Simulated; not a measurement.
# Collinear magnetic orders of FeSb

A self-consistent run ends on one state, which hangs on the start. Several orders of FeSb are therefore started and their energies compared.

Program: an electronic-structure code. Level of theory: PBEsol; plane-wave spin-polarised DFT, collinear, default PAW files, self-consistent single point. Results are calculated unless marked as measured.

Most raw output is cut from this account.

The database entry behind the starting cell differs from later determinations by our own check (0.1 to 0.3 % short, probably kX units), so it need not match the best structure at ambient conditions.

In doubt: warnings of the run leave room for a lower electronic state (step 6), so energies may not be the lowest and differences between runs may mislead; couplings from runs with rigid moments are approximate, which bears on exchange couplings and what follows from them.

## 1. The starting structure

Symmetry: P6_3/mmc, No. 194, hexagonal system. Conventional cell: a = 4.060 Å, b = 4.060 Å, c = 5.130 Å, α = 90.00°, β = 90.00°, γ = 120.00°. Nearest to Fe lie 2 Fe at 2.56 Å and 6 Sb at 2.67 Å. Sb has 6 Fe at 2.67 Å nearest. Farther neighbours are not listed.

Coordinates:

```cif
data_structure
_symmetry_space_group_name_H-M 'P 1'
_symmetry_Int_Tables_number 1
_cell_length_a 4.0600
_cell_length_b 4.0600
_cell_length_c 5.1300
_cell_angle_alpha 90.000
_cell_angle_beta 90.000
_cell_angle_gamma 120.000
_cell_volume 73.23
loop_
_atom_site_label
_atom_site_type_symbol
_atom_site_fract_x
_atom_site_fract_y
_atom_site_fract_z
_atom_site_occupancy
Fe1 Fe 0.00000 0.00000 0.00000 1
Fe2 Fe 0.00000 0.00000 0.50000 1
Sb3 Sb 0.33333 0.66667 0.25000 1
Sb4 Sb 0.66667 0.33333 0.75000 1
```

## 2. Start 1: ferro ++

The first start has every moment pointing the same way.

File input.yaml:

```yaml
crystal:
  lattice:
    - [4.06, 0.0, 0.0]
    - [-2.03, 3.5160631394, 0.0]
    - [0.0, 0.0, 5.13]
  atoms:
    - { symbol: Fe, position: [0.0, 0.0, 0.0], spin: 2.8 }
    - { symbol: Fe, position: [0.0, 0.0, 0.5], spin: 2.8 }
    - { symbol: Sb, position: [0.3333333333, 0.6666666667, 0.25] }
    - { symbol: Sb, position: [0.6666666667, 0.3333333333, 0.75] }
magnetization:
  spin_polarized: true
kpoints:
  mp_grid: { grid: [10, 10, 8] }
hamiltonian:
  xc: pbesol
scf:
  occupations: { method: fermi_dirac, width: 0.1 }
  lower_state_search: "off"
checkpoint:
  write: ground.run
  compress: false
  write_wavefunctions: false
  write_every: 100000
```

Command:

```
$ dft run input.yaml --threads 4 --pin off --max-ram 8192MiB --backend cpu --events-out ev --progress --plain --runs-dir out
```

Wall time 8.1 s (4 threads of Arm Neoverse V2, shared host); peak memory 0.56 GiB.

Site moment by atom:

| atom | site moment (μB) |
| --- | --- |
| Fe1 | 1.62 |
| Fe2 | 1.62 |
| Sb3 | -0.06 |
| Sb4 | -0.06 |

The run ends ferromagnetic, with moments up to 1.62 μB.

## 3. Start 2: antiferro q=(0,1/2,0) +−−+

Wavevectors q are in fractions of the reciprocal vectors of the first cell as typed.

Opposed moments come next; the k mesh has the same density, so that energies compare.

This order needs a doubled cell of 8 atoms.

input.yaml, the sections that differ from step 2:

```yaml
crystal:
  lattice:
    - [4.06, 0.0, 0.0]
    - [-4.06, 7.0321262788, 0.0]
    - [0.0, 0.0, 5.13]
  atoms:
    - { symbol: Fe, position: [0.0, 0.0, 0.0], spin: 2.8 }
    - { symbol: Fe, position: [0.0, 0.5, 0.0], spin: -2.8 }
    - { symbol: Fe, position: [0.0, 0.0, 0.5], spin: -2.8 }
    - { symbol: Fe, position: [0.0, 0.5, 0.5], spin: 2.8 }
    - { symbol: Sb, position: [0.3333333333, 0.3333333334, 0.25] }
    - { symbol: Sb, position: [0.3333333333, 0.8333333333, 0.25] }
    - { symbol: Sb, position: [0.6666666667, 0.1666666666, 0.75] }
    - { symbol: Sb, position: [0.6666666667, 0.6666666666, 0.75] }
kpoints:
  mp_grid: { grid: [10, 5, 8] }
# magnetization, hamiltonian, scf, checkpoint: as in step 2
```

The job ended after 29 s (4 threads; peak memory 1.4 GiB; 1.9 min of CPU time).

Site moment by atom:

| atom | site moment (μB) |
| --- | --- |
| Fe1 | 1.54 |
| Fe2 | -1.54 |
| Fe3 | -1.54 |
| Fe4 | 1.54 |
| Sb5 | 0.00 |
| Sb6 | 0.00 |
| Sb7 | 0.00 |
| Sb8 | 0.00 |

The run ends antiferromagnetic, with moments up to 1.54 μB, 63.4 meV an atom above the first run in free energy.

## 4. Run 3 (antiferro q=(0,1/2,1/2) +−+−)

A self-consistent run from these starting moments shows which magnetic state they lead to.

The cell is doubled to 8 atoms to hold this order.

This run holds the same structure in another cell (c 5.130 → 6.542 Å, α 90.0 → 51.6°, β 90.0 → 108.1°).

input.yaml, the sections that differ from step 3:

```yaml
crystal:
  lattice:
    - [4.06, 0.0, 0.0]
    - [-4.06, 7.0321262788, 0.0]
    - [-2.03, 3.5160631394, 5.13]
  atoms:
    - { symbol: Fe, position: [0.0, 0.0, 0.0], spin: 2.8 }
    - { symbol: Fe, position: [0.0, 0.5, 0.0], spin: -2.8 }
    - { symbol: Fe, position: [0.0, 0.75, 0.5], spin: 2.8 }
    - { symbol: Fe, position: [0.0, 0.25, 0.5], spin: -2.8 }
    - { symbol: Sb, position: [0.3333333333, 0.2083333333, 0.25] }
    - { symbol: Sb, position: [0.3333333333, 0.7083333333, 0.25] }
    - { symbol: Sb, position: [0.6666666667, 0.7916666666, 0.75] }
    - { symbol: Sb, position: [0.6666666667, 0.2916666666, 0.75] }
kpoints:
  mp_grid: { grid: [10, 10, 10] }
# magnetization, hamiltonian, scf, checkpoint: as in step 3
```

It took 79 s on 4 threads; peak memory 2.2 GiB.

Site moment by atom:

| atom | site moment (μB) |
| --- | --- |
| Fe1 | 1.74 |
| Fe2 | -1.74 |
| Fe3 | 1.74 |
| Fe4 | -1.74 |
| Sb5 | 0.01 |
| Sb6 | -0.01 |
| Sb7 | 0.00 |
| Sb8 | 0.00 |

The run ends antiferromagnetic, with moments up to 1.74 μB, 15.0 meV an atom above the first run in free energy.

## 5. Order 4, typed as antiferro q=(0,1/2,0) +−+−

This order needs a doubled cell of 8 atoms.

input.yaml, the sections that differ from step 4:

```yaml
crystal:
  lattice:
    - [4.06, 0.0, 0.0]
    - [-4.06, 7.0321262788, 0.0]
    - [0.0, 0.0, 5.13]
  atoms:
    - { symbol: Fe, position: [0.0, 0.0, 0.0], spin: 2.8 }
    - { symbol: Fe, position: [0.0, 0.5, 0.0], spin: -2.8 }
    - { symbol: Fe, position: [0.0, 0.0, 0.5], spin: 2.8 }
    - { symbol: Fe, position: [0.0, 0.5, 0.5], spin: -2.8 }
    - { symbol: Sb, position: [0.3333333333, 0.3333333334, 0.25] }
    - { symbol: Sb, position: [0.3333333333, 0.8333333333, 0.25] }
    - { symbol: Sb, position: [0.6666666667, 0.1666666666, 0.75] }
    - { symbol: Sb, position: [0.6666666667, 0.6666666666, 0.75] }
kpoints:
  mp_grid: { grid: [10, 5, 8] }
# magnetization, hamiltonian, scf, checkpoint: as in step 4
```

The job ended after 54 s (4 threads; peak memory 1.6 GiB; 3.5 min of CPU time).

The run ends antiferromagnetic, with moments up to 1.81 μB, 22.8 meV an atom below the first run in free energy.

## 6. Order 5, typed as antiferro +−

input.yaml, the sections that differ from step 5:

```yaml
crystal:
  lattice:
    - [4.06, 0.0, 0.0]
    - [-2.03, 3.5160631394, 0.0]
    - [0.0, 0.0, 5.13]
  atoms:
    - { symbol: Fe, position: [0.0, 0.0, 0.0], spin: 2.8 }
    - { symbol: Fe, position: [0.0, 0.0, 0.5], spin: -2.8 }
    - { symbol: Sb, position: [0.3333333333, 0.6666666667, 0.25] }
    - { symbol: Sb, position: [0.6666666667, 0.3333333333, 0.75] }
kpoints:
  mp_grid: { grid: [10, 10, 8] }
# magnetization, hamiltonian, scf, checkpoint: as in step 5
```

Wall time 16 s (4 threads); peak memory 0.65 GiB.

The run ends antiferromagnetic, with moments up to 1.04 μB, 70.7 meV an atom above the first run in free energy.

## 7. Start 6: antiferro q=(0,0,1/2) +−+−

The cell is doubled to 8 atoms to hold this order.

input.yaml, the sections that differ from step 6:

```yaml
crystal:
  lattice:
    - [4.06, 0.0, 0.0]
    - [-2.03, 3.5160631394, 0.0]
    - [0.0, 0.0, 10.26]
  atoms:
    - { symbol: Fe, position: [0.0, 0.0, 0.0], spin: 2.8 }
    - { symbol: Fe, position: [0.0, 0.0, 0.5], spin: -2.8 }
    - { symbol: Fe, position: [0.0, 0.0, 0.25], spin: 2.8 }
    - { symbol: Fe, position: [0.0, 0.0, 0.75], spin: -2.8 }
    - { symbol: Sb, position: [0.3333333333, 0.6666666667, 0.125] }
    - { symbol: Sb, position: [0.3333333333, 0.6666666667, 0.625] }
    - { symbol: Sb, position: [0.6666666667, 0.3333333333, 0.375] }
    - { symbol: Sb, position: [0.6666666667, 0.3333333333, 0.875] }
kpoints:
  mp_grid: { grid: [10, 10, 4] }
# magnetization, hamiltonian, scf, checkpoint: as in step 6
```

The job ended after 18 s (4 threads; peak memory 0.9 GiB; 72 s of CPU time).

The run ends antiferromagnetic, with moments up to 1.59 μB, 26.1 meV an atom above the first run in free energy.

## 8. The states side by side

Lowest of the starts tried; no proof of the ground state. Ranking, by row:

| typed order | final state | order kept | energy over the lowest (meV an atom) | energy (meV a magnetic atom) | largest moment (μB) | net moment (μB a cell) | atoms |
| --- | --- | --- | --- | --- | --- | --- | --- |
| antiferro q=(0,1/2,0) +-+- | antiferromagnetic | yes | 0 | 0 | 1.808 | 0 | 8 |
| ferro ++ | ferromagnetic | yes | 22.82 | 45.64 | 1.621 | 3.026 | 4 |
| antiferro q=(0,1/2,1/2) +-+- | antiferromagnetic | yes | 37.82 | 75.64 | 1.743 | 0 | 8 |
| antiferro q=(0,0,1/2) +-+- | antiferromagnetic | yes | 48.87 | 97.74 | 1.594 | 0 | 8 |
| antiferro q=(0,1/2,0) +--+ | antiferromagnetic | yes | 86.21 | 172.4 | 1.536 | 0 | 8 |
| antiferro +- | antiferromagnetic | yes | 93.53 | 187.1 | 1.04 | 0 | 4 |

## 9. Against a Heisenberg model

Couplings from a run on the lowest state (rigid moments), the nearest shells, then any above a tenth of the largest J:

| pair | distance (Å) | mean J (meV) | range within the shell (meV) |
| --- | --- | --- | --- |
| Fe–Fe | 2.56 | 36.7 | 0 |
| Fe–Fe | 4.06 | -4.43 | 0.18 |
| Fe–Fe | 4.80 | -0.995 | 0.37 |
| Fe–Fe | 5.13 | -0.340 | 0 |
| Fe–Fe | 6.54 | -0.548 | 0.40 |
| Fe–Fe | 7.03 | 0.0818 | 0.21 |
| Fe–Fe | 7.49 | 0.359 | 0.050 |
| Fe–Fe | 7.70 | -0.161 | 0 |

With E = −Σ J e·e over ordered pairs, summed pair by pair out to 8.70 Å, the orders cost (meV a magnetic atom):

| typed order | self-consistent | from the couplings |
| --- | --- | --- |
| antiferro q=(0,1/2,0) +-+- | 0.0 | 0.0 |
| ferro ++ | 45.6 | 59.7 |
| antiferro q=(0,1/2,1/2) +-+- | 75.6 | 80.5 |
| antiferro q=(0,0,1/2) +-+- | 97.7 | 106.6 |
| antiferro q=(0,1/2,0) +--+ | 172.4 | 155.7 |
| antiferro +- | 187.1 | 186.9 |

## 10. Results

| Item | Value |
| --- | --- |
| lowest state found | antiferromagnetic (typed antiferro q=(0,1/2,0) +−+−) |
| largest site moment in that state | 1.81 μB |
| net moment a cell in that state | 0 μB |
| next state | ferromagnetic, 45.6 meV a magnetic atom higher |

What this shows: Of the runs that finished, the antiferromagnetic state from the start «antiferro q=(0,1/2,0) +−+−» lies lowest, with moments up to 1.81 μB, 46 meV a magnetic atom below the next, a ferromagnetic state. A coupling run on the lowest state with moments reads a negative rotation (-56 meV a cell at q = (0.29, -0.29, 0.00) of its cell, a point of a coarse mesh), so another order, collinear or not, may lie lower; for orders in the ranking the self-consistent energies outweigh this reading. The couplings rank the orders as the self-consistent runs do; the largest miss is 16.7 meV, on an order at 172 meV.

To bear in mind: The k meshes of the cells are not all equivalent, which blurs small differences. Only free energies at a smearing of 0.1 eV are compared; with states at the Fermi level the differences shift at zero width. Only 6 distinct end states were reached, which is no proof of the ground state: further patterns and wavevectors are not in the ranking. The cell is a database entry; whether it is the phase that this substance takes at low temperature was not checked, so the results belong to this structure alone. The program's own search for lower states was off in the run that this rests on.

[Logs and program files are shortened in this print: banners, set-up blocks, solver, clock and traceback lines can be left out without a mark of their own.]

[Logs are printed without paths, hosts, clocks, repeated set-up lines and the standing remarks that a program may print on its own settings, such as how far it seeks lower states.]

[Hosts, paths, dates, database ids (printed as entryN), source tags and the programs' standing remarks are cut or masked in the printed files.]

[Where a cell is said to come from a database of computed structures, the database is the Materials Project.]
